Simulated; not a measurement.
## PbS (Galena, Fm-3m): vibrational entropy S against temperature, fitted and tested on a withheld row

The database entry behind the starting cell differs from later determinations by our own check (about 0.1 % short), so it need not match the best structure at ambient conditions.

System: PbS (Galena, Fm-3m), 1 Pb and 1 S in the cell. Cell as run: a = 4.249, b = 4.249, c = 4.249 Å, angles 60.0, 60.0, 60.0°, 2 atoms. From the study “Lattice dynamics of PbS (Galena, Fm-3m)”.

Method: DFT PBE, scalar-relativistic, plane waves, PAW. Settings shared by all rows: cutoff 420 eV, 12×12×12 k-mesh, 4×4×4 q-mesh, fixed occupations. Without the field, the optical modes at Γ form one degenerate level at 42 cm⁻¹. With the macroscopic field of the longitudinal modes the top of the zone-centre spectrum lies at 204 cm⁻¹, against 42 cm⁻¹ without it. Spin-orbit coupling is left out, which can matter for the heavy elements here. These are harmonic frequencies at zero temperature: anharmonic shifts, linewidths and thermal expansion are left out.

Harmonic thermodynamic functions per atom, from the density of states. Interpolated from a 4×4×4 q mesh.

Computed values, one withheld:

| temperature (K) | vibrational entropy S (J/mol-atom/K) |
| --- | --- |
| 0 | 0.00 |
| 50 | 10.18 |
| 100 | 21.96 |
| 200 | 37.25 |
| 300 | 46.94 |
| 400 | ? |
| 500 | 59.46 |
| 600 | 63.98 |
| 700 | 67.80 |
| 800 | 71.11 |
| 900 | 74.04 |
| 1000 | 76.66 |

**Question.** What vibrational entropy S should the row at temperature = 400 K hold? Fit a suitable law to the other rows.

**Law.** At high temperature the harmonic entropy is S = 3R [ln(T/θ₀) + 1] + b/T², with kθ₀ the geometric mean of ħω, so S − 3R ln T is a straight line in 1/T² (3R = 24.943 J/(mol K), T in K). Only rows from 300 K up are used. In symbols, S − 3R ln T = c0 + c1 (10⁴/T²), with vibrational entropy S in J/mol-atom/K.

**Fit.** Least squares on 7 rows: the means are 0.0338953 for 10⁴/T² and -95.5682 for S − 3R ln T; the sums about the means are Sxx = 0.00758787 and Sxy = 0.0232378. So c1 = Sxy/Sxx = 3.0625 and c0 = -95.5682 − c1 × 0.0338953 = -95.672.

| temperature (K) | 10⁴/T² | S − 3R ln T | computed | fit | computed − fit |
| --- | --- | --- | --- | --- | --- |
| 300 | 0.11111 | -95.3317 | 46.94 | 46.940 | 0.000 |
| 500 | 0.04 | -95.5535 | 59.46 | 59.464 | -0.004 |
| 600 | 0.027778 | -95.5812 | 63.98 | 63.974 | 0.006 |
| 700 | 0.020408 | -95.6062 | 67.80 | 67.797 | 0.003 |
| 800 | 0.015625 | -95.6269 | 71.11 | 71.113 | -0.003 |
| 900 | 0.012346 | -95.6349 | 74.04 | 74.041 | -0.001 |
| 1000 | 0.01 | -95.6429 | 76.66 | 76.662 | -0.002 |

The intercept is 3R (1 − ln θ₀), so θ₀ = exp(1 − c0/3R) = 126 K, or 87.5 cm⁻¹.

**Prediction.** At temperature = 400 K, 10⁴/T² = 0.0625, the fit gives S − 3R ln T = -95.4806, so the law predicts 53.967 J/mol-atom/K. The computed value is 53.97 J/mol-atom/K, within one unit of its last digit of the prediction. The row lies between fitted rows, so this is an interpolation.

Measured cost: 4 min on 4 threads of Arm Neoverse V1, shared host (DFPT phonons, PBE, PbS, 2 atoms, k-mesh 12×12×12, cutoff 420 eV, q-mesh 4×4×4).

[Hosts, paths, dates, database ids (printed as entryN), source tags and the programs' standing remarks are cut or masked in the printed files.]
